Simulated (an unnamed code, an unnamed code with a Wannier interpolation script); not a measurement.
## From a coarse GW mesh to bands everywhere: AlHO2 (Pmn2_1)

G0W0 gives levels on a mesh alone; what do the bands of AlHO2 (Pmn2_1) look like between the points?

Calculated with the unnamed code; LDA, Wannier functions and G0W0, plane waves, PAW.

Report form: the programs' logs are mostly left out.

### Step 1. Set-up

Symmetry: Pmn2_1, No. 31, orthorhombic system. Conventional cell: a = 2.832 Å, b = 4.224 Å, c = 4.712 Å, α = 90.00°, β = 90.00°, γ = 90.00°. Nearest to Al lie 6 O at 1.86 to 2.03 Å. Nearest to H lie 1 O at 1.05 Å. Nearest to O lie 1 H at 1.50 Å and 3 Al at 1.86 to 1.88 Å. Nearest to O lie 1 H at 1.05 Å and 3 Al at 1.96 to 2.03 Å. Farther neighbours and most contacts between anions are not listed.

The cell and positions come from the Crystallography Open Database and are kept as given unless a step says otherwise. The default PAW set here is soft_2. Its files were made with PBE.

### Step 2. LDA bands

Levels along a band path, at the cheap level, show where the edges lie and whether the meshes to come will hold them.

This step: DFT, LDA, plane waves, PAW.

The input, input.yaml:

```yaml
crystal:
  lattice:
    - [2.83203, 0.0, 0.0]
    - [0.0, 4.22417, 0.0]
    - [0.0, 0.0, 4.71247]
  atoms:
    - { symbol: Al, position: [0.0, 0.7251, 0.0] }
    - { symbol: Al, position: [0.5, 0.2749, 0.5] }
    - { symbol: H, position: [0.0, 0.8002, 0.4834] }
    - { symbol: H, position: [0.5, 0.1998, 0.9834] }
    - { symbol: O, position: [0.0, 0.5013, 0.656] }
    - { symbol: O, position: [0.5, 0.4987, 0.156] }
    - { symbol: O, position: [0.0, 0.0008, 0.353] }
    - { symbol: O, position: [0.5, 0.9992, 0.853] }
kpoints:
  mp_grid: { grid: [6, 4, 4] }
  band_path:
    path:
      - [[0.0, 0.0, 0.0], [0.5, 0.0, 0.0], [0.5, 0.5, 0.0], [0.0, 0.5, 0.0], [0.0, 0.0, 0.0], [0.0, 0.0, 0.5], [0.5, 0.0, 0.5], [0.5, 0.5, 0.5], [0.0, 0.5, 0.5], [0.0, 0.0, 0.5]]
      - [[0.5, 0.0, 0.0], [0.5, 0.0, 0.5]]
      - [[0.0, 0.5, 0.0], [0.0, 0.5, 0.5]]
      - [[0.5, 0.5, 0.0], [0.5, 0.5, 0.5]]
    npoints: 10
hamiltonian:
  xc: lda
scf:
  occupations: { method: fermi_dirac, width: 0.02 }
  n_extra_bands: 30
output:
  eigenvalues: true
  fatbands: true
  write_density: true
  write_potential: true
  elf: true
  volumetric_format: npy
```

Run with:

```
> dft run input.yaml --threads 4 --pin off --max-ram 18432MiB --backend cpu --events-out ev --progress --plain --runs-dir out
```

Run time: 9.3 s. Hardware: 4 threads of Arm Neoverse V1, shared host; peak memory 0.44 GiB.

This step gave:

```
filled bands         : 16
gap                  : 5.966 eV
valence top at       : Γ
conduction bottom at : Γ
least direct gap     : 5.966 eV
```

The gap is direct, at Γ.

Electrostatic potential energy in the bc plane at fractional x = 0.000, with atoms of Al and H and O within 0.2 Å of it. With pseudopotentials it is smooth inside the atoms' cores, unlike the true potential.

Values in eV, 15 rows by 14 columns, each cell a mean:
```
  8  11  12  12  12  11   8  -1  -8  -2   2  -3  -9  -1
  9  11  12  12  12  11   9   3  -5  -8  -8  -9  -5   3
 10  12  12  12  12  10   4  -2   0  -1  -3  -1   4   8
 12  12  12  12  11  -3 -22 -29 -20   1   6   7   9  10
 11  11  11  11   8 -17 -36 -42 -32  -6   9  10  10  11
 11  11  10   9   8 -15 -35 -39 -30  -4   7   6   8  10
  8   9   9   8   8   0 -16 -21 -11   4  -5 -19  -5   6
-15  -5   7   8   8   8   7   7   9   6 -18 -42 -23 -13
-38 -28  -3   8   9   9  10  11  11   8  -2 -16 -24 -34
-42 -34  -8   9  10  10  11  11  11  10   8   4 -21 -39
-33 -23   2  10  11  11  11  11  10   8   8   7  -9 -27
 -7   1  10  12  12  12  11   9   6   3   1   2   3  -4
  9  11  12  12  12  12  10   5  -2  -8  -9  -8  -2   5
  8  11  12  12  12  11   9   0  -8  -5  -2  -6  -8   0
  7  10  12  12  12  11   8  -3  -8   1   6   0  -9  -3
```
Columns run along b (4.2 Å; values clipped at the 3rd and 97th percentile), rows up along c (4.7 Å). Atoms in or near the plane, at fractional coordinates: Al at (0.73, 0.00), H at (0.80, 0.48), O at (0.50, 0.66), O at (0.00, 0.35).

Valence density in the bc plane at fractional x = 0.000, with atoms of Al and H and O within 0.2 Å of it. It is the smooth field of the valence electrons, not physical close to the nuclei.

Ten even steps from '0' (0.0 e/Å³) to '9' (7.2 e/Å³), each cell a mean:
```
00000000000000
00000000000000
00000011100000
00000145310000
00000379620000
00000368510000
00000133210000
21000000000122
75100000000136
96200000000138
64100000000025
21000000000011
00000000000000
00000000000000
00000000000000
```
Columns run along b (4.2 Å), rows up along c (4.7 Å). Atoms in or near the plane, at fractional coordinates: Al at (0.73, 0.00), H at (0.80, 0.48), O at (0.50, 0.66), O at (0.00, 0.35).

### Step 3. Wannier functions (Al:3s Al:3p H:1s O:2p) on 12×8×8

Localised functions give a small Hamiltonian that interpolates between mesh points at no cost.

This step: maximally localised Wannier functions, LDA, plane waves, PAW.

input.yaml, the sections that differ from step 2:

```yaml
kpoints:
  mp_grid: { grid: [6, 4, 4] }
scf:
  occupations: { method: fixed }
  n_extra_bands: 30
output:
  wannier:
    kmesh: [12, 8, 8]
    projections:
      - { species: Al, l: s, shell: 3 }
      - { species: Al, l: p, shell: 3 }
      - { species: H, l: s, shell: 1 }
      - { species: O, l: p, shell: 2 }
    minimise: true
    write_hr: true
    seedname: w
    conv_tol: 1.0e-07
    max_iter: 4000
    disentanglement:
      window: [-1.53, 28.91]
      frozen_window: [-1.53, 16.42]
      conv_tol: 1.0e-08
# crystal, hamiltonian: as in step 2
```

Run time: 48 s. Hardware: 4 threads; peak memory 0.98 GiB.

w.win, one line in 2:

```text
! dft wannier90 interface
! states of the run's bands (counted from 1): 1-36
num_wann  = 22
conv_tol = 1e-7
dis_win_min = -1.53
dis_froz_min = -1.53
dis_num_iter = 10000
guiding_centres = true

Ang
                      0.0                  4.22417                      0.0
end unit_cell_cart
begin atoms_frac
Al                       0.5                   0.2749                      0.5
H                        0.5                   0.1998                   0.9834
O                        0.5                   0.4987                    0.156
O                        0.5                   0.9992                    0.853
```

Numbers from this step:

```yaml
gauge_invariant_spread: 22.57 Å²
diagonal_spread: 0.09989 Å²
off_diagonal_spread: 2.454 Å²
total_spread: 25.13 Å²
least_projectability: 0.1670
localisation_steps: 25
disentanglement_steps: 3498
r_m_s_interpolation_error: 0.001037 eV
r_m_s_error_near_the_gap: 0.001495 eV
```

Near the gap the model misses directly solved bands by 1.5 meV r.m.s. and by 21 meV at most in the window tested. This tests the starting bands, not the corrections carried with them.

Wannier functions, by row:

| function | x (Å) | y (Å) | z (Å) | spread (Å²) | nearest atom | distance (Å) |
| --- | --- | --- | --- | --- | --- | --- |
| 1 | 0 | 3.528 | 0.518 | 1.83 | Al1 | 0.696 |
| 2 | 1.416 | 0.696 | 2.874 | 1.83 | Al2 | 0.696 |
| 3 | -0.45 | 3.165 | -0.534 | 1.793 | Al1 | 0.705 |
| 4 | 0.45 | 3.165 | -0.534 | 1.793 | Al1 | 0.705 |
| 5 | 0 | 2.018 | 0.099 | 1.833 | Al1 | 1.05 |
| 6 | 0.967 | 1.059 | 1.823 | 1.793 | Al2 | 0.705 |
| 7 | 1.866 | 1.059 | 1.823 | 1.793 | Al2 | 0.705 |
| 8 | 1.416 | 2.207 | 2.456 | 1.833 | Al2 | 1.05 |
| 9 | 0 | 3.295 | 2.372 | 1.218 | H3 | 0.127 |
| 10 | 1.416 | 0.929 | 4.728 | 1.218 | H4 | 0.127 |
| 11 | 0 | 2.11 | 3.105 | 0.74 | O5 | 0.016 |
| 12 | 0 | 2.098 | 3.098 | 0.675 | O5 | 0.021 |
| 13 | 0 | 2.056 | 3.109 | 0.687 | O5 | 0.064 |
| 14 | 1.416 | 2.114 | 0.749 | 0.74 | O6 | 0.016 |
| 15 | 1.416 | 2.126 | 0.742 | 0.675 | O6 | 0.021 |
| 16 | 1.416 | 2.169 | 0.753 | 0.687 | O6 | 0.064 |
| 17 | 0 | 0.092 | 1.585 | 0.604 | O7 | 0.119 |
| 18 | 0 | -0.039 | 1.667 | 0.68 | O7 | 0.043 |
| 19 | 0 | 0.017 | 1.704 | 0.71 | O7 | 0.043 |
| 20 | 1.416 | 4.132 | 3.941 | 0.604 | O8 | 0.119 |
| 21 | 1.416 | 4.264 | 4.023 | 0.68 | O8 | 0.043 |
| 22 | 1.416 | 4.207 | 4.06 | 0.71 | O8 | 0.043 |

Frozen up to 9.97 eV; above it the model need not follow the bands. Electronic bands along the path, in eV, zero at the valence-band top:

| point | band 13 | band 14 | band 15 | band 16 | band 17 | band 18 | band 19 | band 20 |
| --- | --- | --- | --- | --- | --- | --- | --- | --- |
| Γ | -1.04 | -0.58 | -0.21 | 0.00 | 5.97 | 8.93 | 9.08 | 10.59 |
| halfway | -2.30 | -1.81 | -0.51 | -0.47 | 8.02 | 10.52 | 11.42 | 12.51 |
| X | -2.29 | -2.29 | -1.19 | -1.19 | 10.72 | 10.72 | 11.43 | 11.43 |
| halfway | -2.30 | -2.30 | -0.73 | -0.73 | 10.65 | 10.65 | 11.57 | 11.57 |
| S | -1.68 | -1.68 | -0.61 | -0.61 | 10.69 | 10.69 | 11.43 | 11.43 |
| halfway | -1.47 | -1.38 | -1.15 | -0.18 | 9.62 | 10.05 | 10.43 | 10.73 |
| Y | -1.43 | -0.98 | -0.74 | -0.07 | 8.21 | 8.63 | 8.92 | 9.03 |
| halfway | -1.30 | -1.08 | -0.64 | -0.06 | 6.98 | 8.86 | 9.29 | 9.34 |
| Γ | -1.04 | -0.58 | -0.21 | 0.00 | 5.97 | 8.93 | 9.08 | 10.59 |
| halfway | -0.95 | -0.78 | -0.58 | -0.41 | 6.89 | 9.26 | 9.92 | 10.46 |
| Z | -0.93 | -0.93 | -0.74 | -0.74 | 8.56 | 8.56 | 11.35 | 11.35 |
| halfway | -1.51 | -1.51 | -0.77 | -0.77 | 9.58 | 9.58 | 11.61 | 11.61 |
| U | -1.68 | -1.68 | -0.66 | -0.66 | 9.74 | 9.74 | 9.96 | 9.96 |
| halfway | -1.50 | -1.50 | -0.68 | -0.68 | 8.96 | 8.96 | 10.27 | 10.27 |
| R | -1.99 | -1.99 | -0.76 | -0.76 | 9.40 | 9.40 | 9.91 | 9.91 |
| halfway | -1.87 | -1.87 | -0.79 | -0.79 | 9.92 | 9.92 | 10.37 | 10.37 |
| T | -1.31 | -1.31 | -1.06 | -1.06 | 9.35 | 9.35 | 9.63 | 9.63 |
| halfway | -0.94 | -0.94 | -0.79 | -0.79 | 8.64 | 8.64 | 11.01 | 11.01 |
| Z | -0.93 | -0.93 | -0.74 | -0.74 | 8.56 | 8.56 | 11.35 | 11.35 |
| jump to X | -2.29 | -2.29 | -1.19 | -1.19 | 10.72 | 10.72 | 11.43 | 11.43 |
| halfway | -1.80 | -1.80 | -1.01 | -1.01 | 10.31 | 10.31 | 10.75 | 10.75 |
| U | -1.68 | -1.68 | -0.66 | -0.66 | 9.74 | 9.74 | 9.96 | 9.96 |
| jump to Y | -1.43 | -0.98 | -0.74 | -0.07 | 8.21 | 8.63 | 8.92 | 9.03 |
| halfway | -1.38 | -1.14 | -0.91 | -0.46 | 8.67 | 9.11 | 9.23 | 9.27 |
| T | -1.31 | -1.31 | -1.06 | -1.06 | 9.35 | 9.35 | 9.63 | 9.63 |
| jump to S | -1.68 | -1.68 | -0.61 | -0.61 | 10.69 | 10.69 | 11.43 | 11.43 |

The same for Kohn-Sham, solved directly:

| point | band 13 | band 14 | band 15 | band 16 | band 17 | band 18 | band 19 | band 20 |
| --- | --- | --- | --- | --- | --- | --- | --- | --- |
| Γ | -1.04 | -0.58 | -0.21 | 0.00 | 5.97 | 8.93 | 9.08 | 10.54 |
| X | -2.29 | -2.29 | -1.19 | -1.19 | 10.57 | 10.57 | 10.94 | 10.94 |
| S | -1.68 | -1.68 | -0.61 | -0.61 | 10.60 | 10.60 | 11.16 | 11.16 |
| Y | -1.43 | -0.98 | -0.74 | -0.07 | 8.21 | 8.63 | 8.92 | 9.03 |
| Γ | -1.04 | -0.58 | -0.21 | 0.00 | 5.97 | 8.93 | 9.08 | 10.54 |
| Z | -0.93 | -0.93 | -0.74 | -0.74 | 8.56 | 8.56 | 10.76 | 10.76 |
| U | -1.68 | -1.68 | -0.66 | -0.66 | 9.74 | 9.74 | 9.96 | 9.96 |
| R | -1.99 | -1.99 | -0.76 | -0.76 | 9.40 | 9.40 | 9.91 | 9.91 |
| T | -1.31 | -1.31 | -1.06 | -1.06 | 9.35 | 9.35 | 9.63 | 9.63 |
| Z | -0.93 | -0.93 | -0.74 | -0.74 | 8.56 | 8.56 | 10.76 | 10.76 |
| X | -2.29 | -2.29 | -1.19 | -1.19 | 10.57 | 10.57 | 10.94 | 10.94 |
| U | -1.68 | -1.68 | -0.66 | -0.66 | 9.74 | 9.74 | 9.96 | 9.96 |
| Y | -1.43 | -0.98 | -0.74 | -0.07 | 8.21 | 8.63 | 8.92 | 9.03 |
| T | -1.31 | -1.31 | -1.06 | -1.06 | 9.35 | 9.35 | 9.63 | 9.63 |

### Step 4. G0W0 at every point of the mesh: 6×4×4 mesh, 212 empty bands, screening to 140 eV

Now the one-shot GW correction: screening in the RPA, then the self-energy of the levels asked for.

This step: G0W0 on LDA, plane waves, PAW.

input.yaml, the sections that differ from step 3:

```yaml
scf:
  occupations: { method: fixed }
gw:
  n_empty_bands: 212
  ecut_chi: 140.0
  qp_bands: [v12, c4]
  screening: { model: contour_deformation }
# crystal, kpoints, hamiltonian: as in step 3
# output: removed
```

Elapsed: 8.7 min, on 4 threads; peak memory 0.93 GiB; 34 min of CPU time.

This step gave:

- bands summed: 228
- RPA ε∞ on this mesh (eigenvalues): 2.985, 3.100, 3.237
- plane waves in the screening matrix: 213
- q-points in the mesh: 96
- G0W0 gap on the mesh: 8.666 eV
- k of the valence top: 0, 0, 0
- k of the conduction bottom: 0, 0, 0
- starting gap on the mesh: 5.966 eV
- Z at the valence top: 0.8054
- Z at the conduction bottom: 0.8492
- least direct G0W0 gap on the computed points: 8.666 eV

The gap on the mesh goes from 5.97 eV to 8.67 eV, a correction of +2.70 eV. Between the two edge states, bare exchange in place of the xc potential would open the gap by 10.85 eV, and correlation takes back 8.15 eV.

### Step 5. Interpolating the corrections

A script adds the corrections, carried to the Wannier functions and back, to the LDA levels, along the path and on a 18×13×13 mesh.

* G0W0 gap over the zone: 8.666 eV
* valence top at: Γ
* conduction bottom at: Γ
* starting gap over the zone: 5.966 eV
* least direct G0W0 gap: 8.666 eV
* G0W0 gap on the mesh: 8.666 eV
* valence width, start: 7.834 eV
* valence width, G0W0: 8.465 eV
* gap by a rigid shift: 8.666 eV

Levels solved directly plus the interpolated quasiparticle correction. Limits: finite bands, cutoff and mesh; coarse k mesh. The quasiparticle bands at the labelled points (eV, zero at the valence-band top of each set):

| point | band 13 | band 14 | band 15 | band 16 | band 17 |
| --- | --- | --- | --- | --- | --- |
| Γ | -1.20 | -0.66 | -0.21 | 0.00 | 8.67 |
| halfway | -2.62 | -2.04 | -0.55 | -0.54 | 11.00 |
| X | -2.58 | -2.58 | -1.34 | -1.34 | 13.58 |
| halfway | -2.58 | -2.58 | -0.83 | -0.83 | 13.61 |
| S | -1.89 | -1.89 | -0.70 | -0.70 | 13.61 |
| halfway | -1.66 | -1.55 | -1.32 | -0.22 | 12.67 |
| Y | -1.61 | -1.13 | -0.86 | -0.10 | 11.17 |
| halfway | -1.47 | -1.25 | -0.74 | -0.08 | 9.80 |
| Γ | -1.20 | -0.66 | -0.21 | 0.00 | 8.67 |
| halfway | -1.10 | -0.87 | -0.68 | -0.44 | 9.69 |
| Z | -1.04 | -1.04 | -0.86 | -0.86 | 11.55 |
| halfway | -1.71 | -1.71 | -0.88 | -0.88 | 12.68 |
| U | -1.88 | -1.88 | -0.77 | -0.77 | 12.64 |
| halfway | -1.69 | -1.69 | -0.79 | -0.79 | 11.82 |
| R | -2.23 | -2.23 | -0.88 | -0.88 | 12.49 |
| halfway | -2.12 | -2.12 | -0.91 | -0.91 | 13.10 |
| T | -1.50 | -1.50 | -1.20 | -1.20 | 12.27 |
| halfway | -1.08 | -1.08 | -0.89 | -0.89 | 11.60 |
| Z | -1.04 | -1.04 | -0.86 | -0.86 | 11.55 |
| jump to X | -2.58 | -2.58 | -1.34 | -1.34 | 13.58 |
| halfway | -2.02 | -2.02 | -1.15 | -1.15 | 13.28 |
| U | -1.88 | -1.88 | -0.77 | -0.77 | 12.64 |
| jump to Y | -1.61 | -1.13 | -0.86 | -0.10 | 11.17 |
| halfway | -1.56 | -1.32 | -1.05 | -0.54 | 11.64 |
| T | -1.50 | -1.50 | -1.20 | -1.20 | 12.27 |
| jump to S | -1.89 | -1.89 | -0.70 | -0.70 | 13.61 |

The same for LDA:

| point | band 13 | band 14 | band 15 | band 16 | band 17 |
| --- | --- | --- | --- | --- | --- |
| Γ | -1.04 | -0.58 | -0.21 | 0.00 | 5.97 |
| X | -2.29 | -2.29 | -1.19 | -1.19 | 10.57 |
| S | -1.68 | -1.68 | -0.61 | -0.61 | 10.60 |
| Y | -1.43 | -0.98 | -0.74 | -0.07 | 8.21 |
| Γ | -1.04 | -0.58 | -0.21 | 0.00 | 5.97 |
| Z | -0.93 | -0.93 | -0.74 | -0.74 | 8.56 |
| U | -1.68 | -1.68 | -0.66 | -0.66 | 9.74 |
| R | -1.99 | -1.99 | -0.76 | -0.76 | 9.40 |
| T | -1.31 | -1.31 | -1.06 | -1.06 | 9.35 |
| Z | -0.93 | -0.93 | -0.74 | -0.74 | 8.56 |
| X | -2.29 | -2.29 | -1.19 | -1.19 | 10.57 |
| U | -1.68 | -1.68 | -0.66 | -0.66 | 9.74 |
| Y | -1.43 | -0.98 | -0.74 | -0.07 | 8.21 |
| T | -1.31 | -1.31 | -1.06 | -1.06 | 9.35 |

The density of states has structure finer than the step of the table below, so its rows give means over 0.5 eV, whole bins alone (the curve runs from -9 to 12.6 eV). Peaks (eV: height): G0W0 -7.00: 4.72, -6.00: 3.31, -1.80: 5.18, -0.80: 5.56; LDA -6.40: 4.88, -5.40: 3.42, -1.60: 5.71, -0.70: 6.11, 10.70: 2.87.

Wannier model on a dense mesh, Gaussian width 0.15 eV. Limits: finite bands, cutoff and mesh; coarse k mesh. Table of density of states by energy, zero at the valence-band top of each set; means over each step; values in states/eV/cell:

| energy (eV) | G0W0 | LDA |
| --- | --- | --- |
| -8.5 | 0.0796 | 0 |
| -8.0 | 0.436 | 0.0302 |
| -7.5 | 1.85 | 0.321 |
| -7.0 | 4.20 | 1.27 |
| -6.5 | 2.19 | 4.19 |
| -6.0 | 2.90 | 2.65 |
| -5.5 | 1.63 | 3.00 |
| -5.0 | 1.58 | 1.82 |
| -4.5 | 2.63 | 1.73 |
| -4.0 | 2.76 | 2.83 |
| -3.5 | 3.09 | 3.07 |
| -3.0 | 3.84 | 3.54 |
| -2.5 | 3.95 | 4.46 |
| -2.0 | 4.48 | 4.46 |
| -1.5 | 4.08 | 5.17 |
| -1.0 | 4.43 | 4.47 |
| -0.5 | 3.33 | 4.27 |
| 0.0 | 0.544 | 0.714 |
| 0.5 | 5.6e-4 | 8.1e-4 |
| 1.0 | 0 | 0 |
| 1.5 | 0 | 0 |
| 2.0 | 0 | 0 |
| 2.5 | 0 | 0 |
| 3.0 | 0 | 0 |
| 3.5 | 0 | 0 |
| 4.0 | 0 | 0 |
| 4.5 | 0 | 0 |
| 5.0 | 0 | 0 |
| 5.5 | 0 | 7.9e-5 |
| 6.0 | 0 | 0.0231 |
| 6.5 | 0 | 0.0905 |
| 7.0 | 0 | 0.161 |
| 7.5 | 0 | 0.249 |
| 8.0 | 0 | 0.393 |
| 8.5 | 0.00512 | 0.669 |
| 9.0 | 0.0534 | 1.82 |
| 9.5 | 0.108 | 2.68 |
| 10.0 | 0.168 | 2.42 |
| 10.5 | 0.241 | 2.68 |
| 11.0 | 0.369 | 2.43 |
| 11.5 | 0.742 | 1.68 |
| 12.0 | 1.96 | 1.32 |

Corrections by starting level (eV, on the run's own energy scale, so only their differences matter):

| start | correction |
| --- | --- |
| -7.83 | −1.80 |
| -6.46 | −1.77 |
| -5.91 | −1.72 |
| -4.88 | −1.65 |
| -4.03 | −1.60 |
| -3.21 | −1.54 |
| -2.66 | −1.53 |
| -2.14 | −1.44 |
| -1.66 | −1.40 |
| -1.30 | −1.36 |
| -0.79 | −1.26 |
| -0.51 | −1.25 |
| -0.33 | −1.23 |
| 5.97 | +1.54 |
| 8.96 | +1.68 |
| 9.86 | +1.82 |
| 10.54 | +1.75 |
| 11.33 | +2.00 |

### Step 6. Results

```
LDA gap                             : 5.97 eV
G0W0 gap over the zone              : 8.67 eV, direct
least direct G0W0 gap, in the model : 8.67 eV
GW settings                         : 6×4×4 mesh, 212 empty bands, screening to 140 eV
known limits                        : not at the basis limit; coarse k mesh
```

The Wannier model follows the LDA bands to 1 meV r.m.s. near the gap. The G0W0 gap over the zone is 8.67 eV, direct, from Γ to Γ; on the mesh alone it is 8.67 eV, nearly the same. The valence width in the model goes from 7.83 eV to 8.47 eV. Bands and cutoff are finite, so the gap is not at the basis limit. The miss can reach some tenths of an eV and take either sign; the mesh is an error of its own. Above the frozen window of the model the interpolated levels need not meet the computed ones, even at points of the mesh. The 6×4×4 mesh is coarse for this cell (its supercell is 17 Å along the shortest edge). The RPA ε∞ on it, from the LDA start, is 2.98, 3.10 and 3.24; such meshes misread the long-range screening, most where the gap is narrow.

[Paths, hosts, dates, memory and timing lines, banners, echoed tables and standing remarks are left out of the program output.]

[Logs are printed without paths, hosts, clocks, repeated set-up lines and the standing remarks that a program may print on its own settings, such as how far it seeks lower states.]

[Runs of the session that timed out or met a known fault of the program may be left out.]

[Hosts, paths, dates, database ids (printed as entryN), source tags and the programs' standing remarks are cut or masked in the printed files.]
